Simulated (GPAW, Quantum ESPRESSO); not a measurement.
# B K ELNES/XANES of Be2B (Fm-3m) from DFT, part 3 of 4

Do two independent programs agree on the B K edge of Be2B (Fm-3m)? The same cell and functional are run with XSpectra and with GPAW.

Quantum ESPRESSO 7.5 and GPAW 26.7.0; core-hole supercells, plane-wave PAW LDA.

So far. Step 8 (Spectrum with XCH, B atom 1 (Quantum ESPRESSO)): The total-energy difference is 189.00 eV. One term is added: -5.56 eV, since the hole is spin-paired here and a spin-polarised one costs that much less in the free atom (computed apart). The photon energy is then 183.44 eV. The functional leaves an error in such absolute values: in the free atom LDA prices this hole 2.2 eV below PBE (computed apart), and PBE is itself good to a few eV.

## (9) Another broadening

Level of this step: X-ray absorption near-edge structure, plane-wave PAW LDA, one-electron final states by a Lanczos continued fraction (Quantum ESPRESSO).

The final state's lifetime shortens with energy, so measured features broaden above the edge; the saved Lanczos coefficients are redrawn with a width that grows.

Input file xspectra_plot.in:

```
&input_xspectra
   calculation='xanes_dipole', edge='K'
   prefix='x', outdir='tmp', xiabs=1, xe0=6.0818
   xonly_plot=.true., x_save_file='xanes.sav'
   xniter=3000, xcheck_conv=20, xerror=0.005
   xcoordcrys=.false., xepsilon(1)=1, xepsilon(2)=0, xepsilon(3)=0
/
&plot
   xnepoint=413, xemin=-10, xemax=45, terminator=.true., cut_occ_states=.true.
   gamma_mode='variable', gamma_energy(1)=4, gamma_energy(2)=25, gamma_value(1)=0.3, gamma_value(2)=2.5
/
&pseudos
   filecore='../B.wfc'
/
&cut_occ
   cut_desmooth=0.1, cut_stepl=0.05, cut_stepu=0.05, cut_ierror=1e-5
/
6 6 6 0 0 0
```

The run is started by

```
$ OMP_NUM_THREADS=1 xspectra.x -in xspectra_plot.in > xspectra_plot.out
```

Numbers of over 12 decimals in the logs are rounded to 6 here.

What it wrote:

```text
     [... banner and references ...]
Reading input_file
     -------------------------------------------------------------------------

     calculation: xanes_dipole

     xonly_plot: TRUE
        => only the spectrum plot

     main plot parameters:
        cut_occ_states: TRUE
        gamma_mode:  variable
        -> first, constant up to point ( 4.00, 0.30) [eV]
        -> then, linear up to point (25.00, 2.50) [eV]
        -> finally, constant up to xemax
        xemin [eV]: -10.00
        xemax [eV]:  45.00
        xnepoint:  413
[...]
xemin [eV]: -10.00
        xemax [eV]:  45.00
        xnepoint:  413
        energy-dependent broadening parameter:
         -> first, constant up to point ( 4.00, 0.30) [eV]
         -> then, linear up to point (25.00, 2.50) [eV]
         -> finally, constant up to xemax
        Core level energy [eV]:  -188.0
         (from electron binding energy of neutral atoms in X-ray data booklet)

     Cross-section successfully written in xanes.dat

     -------------------------------------------------------------------------
                                END JOB XSpectra
     -------------------------------------------------------------------------
[key lines of the parts left out:]
Fermi level [eV]:   6.4148
```

Wall time 3 s (1 MPI rank of Arm Neoverse V1, shared host); peak memory 0.05 GiB.

With a Lorentzian half width 0.3 eV up to 4 eV, rising linearly to 2.5 eV at 25 eV, the maxima are 0.5 eV (0.64), 6.2 eV (1.29) and 11.9 eV (1.81).

## (10) The field without a hole (GPAW)

The second program starts from its own ground state, on the same cell and functional.

Input file scf.py:

```python
import numpy as np
from ase import Atoms
from ase.parallel import parprint, paropen
from gpaw import GPAW, PW, FermiDirac, Mixer, MixerDif, setup_paths
from gpaw.test import gen
setup_paths.insert(0, '.')
gen('B', name='nch1s', xcname='LDA', corehole=(1, 0, 0), write_xml=True)
from gpaw.mpi import world
world.barrier()

atoms = Atoms('BBe2',
    cell=[[0, 2.335, 2.335],
     [2.335, 0, 2.335],
     [2.335, 2.335, 0]],
    scaled_positions=[[0, 0, 0],
     [0.75, 0.75, 0.75],
     [0.25, 0.25, 0.25]],
    pbc=True)
atoms.calc = calc = GPAW(legacy_gpaw=True, mode=PW(500, force_complex_dtype=True), xc='LDA', setups={0: 'nch1s'},
    kpts={'size': (9, 9, 9), 'gamma': True}, occupations=FermiDirac(0.05),
    charge=0, mixer=Mixer(0.1, 5, 50), maxiter=150,
    convergence={'density': 0.0001, 'eigenstates': 1e-6}, txt='scf.txt')
energy = atoms.get_potential_energy() + calc.get_reference_energy()
ef = calc.get_fermi_level()
out = dict(energy=energy, fermi=ef, forces=atoms.get_forces().tolist())
parprint(f'all-electron energy {energy:.4f} eV, Fermi level {ef:.4f} eV')
ev = np.array([[calc.get_eigenvalues(k, s) for k in range(len(calc.get_ibz_k_points()))] for s in range(calc.get_number_of_spins())])
out['homo'], out['lumo'], out['counts'] = ev[ev < ef].max(), ev[ev > ef].min(), sorted(set((ev < ef).sum((0, 2)).tolist()))
out['filled'] = (ev[:, 0] < ef).sum(1).tolist()
import json
with paropen('out.json', 'w') as f:
    json.dump(out, f)
```

The run is started by

```
$ OMP_NUM_THREADS=1 mpirun -n 4 gpaw python scf.py
```

What it wrote:

```text
Input parameters:
  convergence: {density: 0.0001,
                eigenstates: 1e-06}
  kpts: {gamma: True,
         size: (9, 9, 9)}
  maxiter: 150
  mixer: {backend: pulay,
          beta: 0.1,
          method: separate,
          nmaxold: 5,
          weight: 50}
  mode: {ecut: 500.0,
         force_complex_dtype: True,
         name: pw}
  occupations: {fixmagmom: False,
                name: fermi-dirac,
[...]
--------------------------------
2s(2) :    -0.344821     1.005361
*s    :     0.655179
2p(1) :    -0.136481     0.982498
*p    :     0.863519
*d    :     0.000000
--------------------------------

Diagonalizing with gridspacing h=0.050

state   all-electron     PAW
-------------------------------
2s:      -0.344821    -0.345234
2p:      -0.136481    -0.136840
*d:                    0.041809
*f:                    0.072211
-------------------------------
all-electron energy -1464.5674 eV, Fermi level 5.4840 eV
[key lines of the parts left out:]
Converged after 9 iterations.
Dipole moment: (-0.000000, -0.000000, -0.000000) |e|*Ang
Free energy:    -15.580783
Fermi level: 5.48401
```

The mesh shows no gap, so the system is treated as a metal and the core electron is put at the Fermi level (neutral cell).

## (11) Spectrum without a core hole, B atom 1 (GPAW)

This cheap baseline ignores the attraction of the hole: it shows the absorber's empty states as they are in the ground state. The data set with a hole of occupation 0 only carries the core orbital.

Input file xas.py:

```python
import numpy as np
from ase import Atoms
from ase.parallel import parprint, paropen
from gpaw import GPAW, PW, FermiDirac, Mixer, MixerDif, setup_paths
from gpaw.test import gen
setup_paths.insert(0, '.')
gen('B', name='nch1s', xcname='LDA', corehole=(1, 0, 0), write_xml=True)
from gpaw.mpi import world
world.barrier()

atoms = Atoms('BBe2',
    cell=[[0, 2.335, 2.335],
     [2.335, 0, 2.335],
     [2.335, 2.335, 0]],
    scaled_positions=[[0, 0, 0],
     [0.75, 0.75, 0.75],
     [0.25, 0.25, 0.25]],
    pbc=True)
atoms.calc = calc = GPAW(legacy_gpaw=True, mode=PW(500, force_complex_dtype=True), xc='LDA', setups={0: 'nch1s'},
    kpts={'size': (12, 12, 12), 'gamma': True}, occupations=FermiDirac(0.1),
    charge=0, mixer=Mixer(0.1, 5, 50), maxiter=150,
    convergence={'density': 0.0001, 'eigenstates': 1e-6}, txt='scf.txt')
energy = atoms.get_potential_energy() + calc.get_reference_energy()
ef = calc.get_fermi_level()
out = dict(energy=energy, fermi=ef, forces=atoms.get_forces().tolist())
parprint(f'all-electron energy {energy:.4f} eV, Fermi level {ef:.4f} eV')
ev = np.array([[calc.get_eigenvalues(k, s) for k in range(len(calc.get_ibz_k_points()))] for s in range(calc.get_number_of_spins())])
out['homo'], out['lumo'], out['counts'] = ev[ev < ef].max(), ev[ev > ef].min(), sorted(set((ev < ef).sum((0, 2)).tolist()))
out['filled'] = (ev[:, 0] < ef).sum(1).tolist()

from ase.units import Ha
from gpaw.xas import dipole_matrix_elements
nb = int(calc.get_number_of_electrons() / 2) + 19
top = nb
nscf = calc.fixed_density(kpts={'size': (11, 11, 11), 'gamma': True},
    convergence={'eigenstates': 1.0}, txt='nscf.txt')
nscf.diagonalize_full_hamiltonian(nbands=nb)
cell = atoms.cell.array
ops = [cell.T @ U.T @ np.linalg.inv(cell.T) for U in nscf.wfs.kd.symmetry.op_scc]
E = np.arange(-25, 34, 0.1)
fwhm = np.interp(E, [4, 25], [0.9, 3.5])
Y, X, zero, highest = 0, 0, 1e9, 1e9
for spin in range(nscf.get_number_of_spins()):
    wfs = nscf.wfs
    mine = wfs.bd.get_slice()  # this rank's bands
    A = dipole_matrix_elements(wfs.setups[0])
    eps = np.zeros((wfs.kd.nibzkpts, nb))
    d = np.zeros((3, A.shape[1], wfs.kd.nibzkpts, nb), complex)
    for kpt in wfs.kpt_u:
        if kpt.s == spin and 0 in kpt.P_ani:
            eps[kpt.k, mine] = kpt.eps_n * Ha
            d[:, :, kpt.k, mine] = (kpt.weight * wfs.nspins / 2) ** 0.5 * np.inner(A, kpt.P_ani[0])
    world.sum(eps)
    world.sum(d)
    T = np.einsum('amkn,bmkn->abkn', d, d.conj()).real
    T = sum(np.einsum('ai,ijkn,bj->abkn', R, T, R) for R in ops) / len(ops)
    empty = eps > ef
    zero, highest = min(zero, eps[empty].min()), min(highest, eps[:, top - 1].min())
    lines = [(eps, T, empty)] if spin == 0 else lines + [(eps, T, empty)]
for eps, T, empty in lines:
    f = np.einsum('aakn->akn', T).reshape(3, -1)
    x = eps.ravel() - zero
    w = np.interp(x, E, fwhm) / 2.35482
    g = np.exp(-0.5 * ((E[:, None] - x) / w) ** 2) / (w * (2 * np.pi) ** 0.5)
    Y = Y + (f * empty.ravel()) @ g.T
    X = X + (f * ~empty.ravel()) @ g.T
out.update(E=E.round(2).tolist(), xas=Y.tolist(), xes=X.tolist(), zero=zero, valid=highest - zero, nk=len(eps), nb=nb)
for i in range(0, len(E), 10):
    parprint(f'{E[i]:7.2f}', *(f'{v:10.3e}' for v in Y[:, i]))
import json
with paropen('out.json', 'w') as f:
    json.dump(out, f)
```

The run is started by

```
$ OMP_NUM_THREADS=1 mpirun -n 4 gpaw python xas.py
```

What it wrote:

```text
Input parameters:
  convergence: {density: 0.0001,
                eigenstates: 1e-06}
  kpts: {gamma: True,
         size: (12, 12, 12)}
  maxiter: 150
  mixer: {backend: pulay,
          beta: 0.1,
          method: separate,
          nmaxold: 5,
          weight: 50}
  mode: {ecut: 500.0,
         force_complex_dtype: True,
         name: pw}
  occupations: {fixmagmom: False,
                name: fermi-dirac,
[...]
*p    :     0.863519
*d    :     0.000000
--------------------------------

Diagonalizing with gridspacing h=0.050

state   all-electron     PAW
-------------------------------
2s:      -0.344821    -0.345234
2p:      -0.136481    -0.136840
*d:                    0.041809
*f:                    0.072211
-------------------------------
all-electron energy -1464.5770 eV, Fermi level 5.5112 eV
[...]
32.00  3.005e-04  3.005e-04  3.005e-04
  33.00  3.629e-04  3.629e-04  3.629e-04
[key lines of the parts left out:]
Converged after 9 iterations.
Dipole moment: (-0.000000, -0.000000, -0.000000) |e|*Ang
Free energy:    -15.598981
Fermi level: 5.51115
```

The B K spectrum, B atom 1, no core hole (energy from the lowest empty level; intensity scaled to a mean of 1 over the first 20 eV):

| E (eV) | intensity |
| --- | --- |
| -2.0 | 0.00 |
| -1.5 | 0.00 |
| -1.0 | 0.01 |
| -0.5 | 0.21 |
| 0.0 | 0.83 |
| 0.5 | 1.14 |
| 1.0 | 0.93 |
| 1.5 | 0.68 |
| 2.0 | 0.44 |
| 2.5 | 0.19 |
| 3.0 | 0.04 |
| 3.5 | 0.01 |
| 4.0 | 0.05 |
| 4.5 | 0.15 |
| 5.0 | 0.34 |
| 5.5 | 0.52 |
| 6.0 | 0.64 |
| 6.5 | 0.73 |
| 7.0 | 0.67 |
| 7.5 | 0.56 |
| 8.0 | 0.62 |
| 8.5 | 0.76 |
| 9.0 | 0.88 |
| 9.5 | 0.98 |
| 10.0 | 1.08 |
| 10.5 | 1.19 |
| 11.0 | 1.27 |
| 11.5 | 1.34 |
| 12.0 | 1.42 |
| 12.5 | 1.55 |
| 13.0 | 1.73 |
| 13.5 | 1.96 |
| 14.0 | 2.15 |
| 14.5 | 2.25 |
| 15.0 | 2.22 |
| 15.5 | 2.05 |
| 16.0 | 1.77 |
| 16.5 | 1.45 |
| 17.0 | 1.19 |
| 17.5 | 0.99 |
| 18.0 | 0.87 |
| 18.5 | 0.80 |
| 19.0 | 0.77 |
| 19.5 | 0.75 |
| 20.0 | 0.71 |
| 20.5 | 0.62 |
| 21.0 | 0.53 |
| 21.5 | 0.45 |
| 22.0 | 0.42 |
| 22.5 | 0.44 |
| 23.0 | 0.50 |
| 23.5 | 0.57 |
| 24.0 | 0.64 |
| 24.5 | 0.70 |
| 25.0 | 0.73 |
| 25.5 | 0.74 |
| 26.0 | 0.72 |
| 26.5 | 0.68 |
| 27.0 | 0.62 |
| 27.5 | 0.56 |
| 28.0 | 0.49 |
| 28.5 | 0.44 |
| 29.0 | 0.39 |
| 29.5 | 0.37 |
| 30.0 | 0.36 |
| 30.5 | 0.38 |
| 31.0 | 0.41 |

Main maxima below 24 eV (height): 0.5 eV (1.14), 6.6 eV (0.74) and 14.6 eV (2.25). 

The same matrix elements for filled bands give the B K emission of B atom 1 (ground-state approximation; energy from the lowest empty level, largest value 1):

| E (eV) | emission |
| --- | --- |
| -24.00 | 0.00 |
| -23.25 | 0.00 |
| -22.50 | 0.00 |
| -21.75 | 0.00 |
| -21.00 | 0.00 |
| -20.25 | 0.00 |
| -19.50 | 0.00 |
| -18.75 | 0.00 |
| -18.00 | 0.00 |
| -17.25 | 0.00 |
| -16.50 | 0.00 |
| -15.75 | 0.00 |
| -15.00 | 0.00 |
| -14.25 | 0.00 |
| -13.50 | 0.00 |
| -12.75 | 0.00 |
| -12.00 | 0.00 |
| -11.25 | 0.00 |
| -10.50 | 0.00 |
| -9.75 | 0.02 |
| -9.00 | 0.03 |
| -8.25 | 0.04 |
| -7.50 | 0.04 |
| -6.75 | 0.03 |
| -6.00 | 0.10 |
| -5.25 | 0.26 |
| -4.50 | 0.45 |
| -3.75 | 0.53 |
| -3.00 | 0.70 |
| -2.25 | 0.97 |
| -1.50 | 0.99 |
| -0.75 | 0.91 |
| 0.00 | 0.41 |
| 0.75 | 0.02 |
| 1.50 | 0.00 |
| 2.25 | 0.00 |
| 3.00 | 0.00 |

Emission maxima: -1.2 eV (1.00).

## (12) Supercell without a hole, the energy reference (GPAW)

Total energies of two programs can't be mixed, so the cell and mesh of GPAW's hole run get a reference energy of their own.

Changes to scf.py since step 10:

```diff
@@ -10,12 +10,33 @@
 
-atoms = Atoms('BBe2',
-    cell=[[0, 2.335, 2.335],
-     [2.335, 0, 2.335],
-     [2.335, 2.335, 0]],
+atoms = Atoms('B8Be16',
+    cell=[[0, 4.67, 4.67],
+     [4.67, 0, 4.67],
+     [4.67, 4.67, 0]],
     scaled_positions=[[0, 0, 0],
-     [0.75, 0.75, 0.75],
-     [0.25, 0.25, 0.25]],
+     [0, 0, 0.5],
+     [0, 0.5, 0],
+     [0.5, 0, 0],
+     [0, 0.5, 0.5],
+     [0.5, 0, 0.5],
+     [0.5, 0.5, 0],
+     [0.5, 0.5, 0.5],
+     [0.375, 0.375, 0.375],
+     [0.375, 0.375, 0.875],
+     [0.375, 0.875, 0.375],
+     [0.875, 0.375, 0.375],
+     [0.375, 0.875, 0.875],
+     [0.875, 0.375, 0.875],
+     [0.875, 0.875, 0.375],
+     [0.875, 0.875, 0.875],
+     [0.125, 0.125, 0.125],
+     [0.125, 0.125, 0.625],
+     [0.125, 0.625, 0.125],
+     [0.625, 0.125, 0.125],
+     [0.125, 0.625, 0.625],
+     [0.625, 0.125, 0.625],
+     [0.625, 0.625, 0.125],
+     [0.625, 0.625, 0.625]],
     pbc=True)
 atoms.calc = calc = GPAW(legacy_gpaw=True, mode=PW(500, force_complex_dtype=True), xc='LDA', setups={0: 'nch1s'},
-    kpts={'size': (9, 9, 9), 'gamma': True}, occupations=FermiDirac(0.05),
+    kpts={'size': (5, 5, 5), 'gamma': True}, occupations=FermiDirac(0.1),
     charge=0, mixer=Mixer(0.1, 5, 50), maxiter=150,
```

The run is started by

```
$ OMP_NUM_THREADS=1 mpirun -n 4 gpaw python scf.py
```

What it wrote:

```text
Input parameters:
  convergence: {density: 0.0001,
                eigenstates: 1e-06}
  kpts: {gamma: True,
         size: (5, 5, 5)}
  maxiter: 150
  mixer: {backend: pulay,
          beta: 0.1,
          method: separate,
          nmaxold: 5,
          weight: 50}
  mode: {ecut: 500.0,
         force_complex_dtype: True,
         name: pw}
  occupations: {fixmagmom: False,
                name: fermi-dirac,
[...]
--------------------------------
2s(2) :    -0.344821     1.005361
*s    :     0.655179
2p(1) :    -0.136481     0.982498
*p    :     0.863519
*d    :     0.000000
--------------------------------

Diagonalizing with gridspacing h=0.050

state   all-electron     PAW
-------------------------------
2s:      -0.344821    -0.345234
2p:      -0.136481    -0.136840
*d:                    0.041809
*f:                    0.072211
-------------------------------
all-electron energy -11716.5924 eV, Fermi level 5.4844 eV
[key lines of the parts left out:]
Converged after 12 iterations.
Dipole moment: (0.000000, 0.000000, -0.000000) |e|*Ang
Free energy:   -124.773037
Fermi level: 5.48441
```

Reference energy: -11716.592 eV with the cores included.

(Part 3 of 4 ends here.)

[Banner, clock and machine lines of the logs are left out without a mark of their own.]

[Logs are printed without paths, hosts, clocks, repeated set-up lines and the standing remarks that a program may print on its own settings, such as how far it seeks lower states.]

[Hosts, paths, dates, database ids (printed as entryN), source tags and the programs' standing remarks are cut or masked in the printed files.]

[Lists of maxima count a maximum above −3 eV only where it reaches 4 % of the highest in the window and stands out from its surroundings by 2 % of it (1.5 % where it reaches 55 %); shoulders and weaker maxima are passed over, and of the rest the first, up to two pre-edge ones and the few strongest are named.]
